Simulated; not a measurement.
Computed results, one entry a study.

```json
{"subject": "Optical response of a layer of TiS2 (model structure)", "lattice_ang": [[3.4117, 0.0, -0.0], [-1.7058, 2.9546, -0.0], [0.0, 0.0, 17.84]], "atoms": [["Ti", 0.3333, 0.6667, 0.5], ["S", 0.0, 0.0, 0.5797], ["S", 0.6667, 0.3333, 0.4203]], "method": "DFT, PBE, plane-wave PAW, default files, scalar-relativistic, independent-particle optical response without local fields (and 2 further levels or steps)", "program": "unnamed code", "settings_of_one_run": "response mesh 21×21×1, line width 0.15 eV, carrier damping 0.1 eV, cutoff 420 eV, Fermi-Dirac occupations, smearing width 0.05 eV, geometry relaxed", "cost": "3 runs, 36 s in all on 4 threads of Arm Neoverse V1, shared host (the runs of this entry)", "notes": "Values taken over the cell’s volume include its vacuum. The program’s warnings: optics band completion and optics on partly filled bands. The gap is so small that the smearing puts carriers across it; at a true gap they would be absent, and excitons are missing too. The Fermi-Dirac width of 0.05 eV acts as an electron temperature of 580 K in the carriers’ term. The carriers’ damping of 0.1 eV is typed, not computed; it shapes the response at the lowest energies. The run has no spin polarisation; magnetic order or correlation, untested here, could change the spectrum.", "results": {"gap_on_the_path": "0.0552 eV", "least_direct_gap_on_the_path": "0.434 eV", "strongest_absorbance_peak": "1.60 eV", "peak_absorbance": "16.6 %"}}
```

[Logs are printed without paths, hosts, clocks, repeated set-up lines and the standing remarks that a program may print on its own settings, such as how far it seeks lower states.]

[Hosts, paths, dates, database ids (printed as entryN), source tags and the programs' standing remarks are cut or masked in the printed files.]
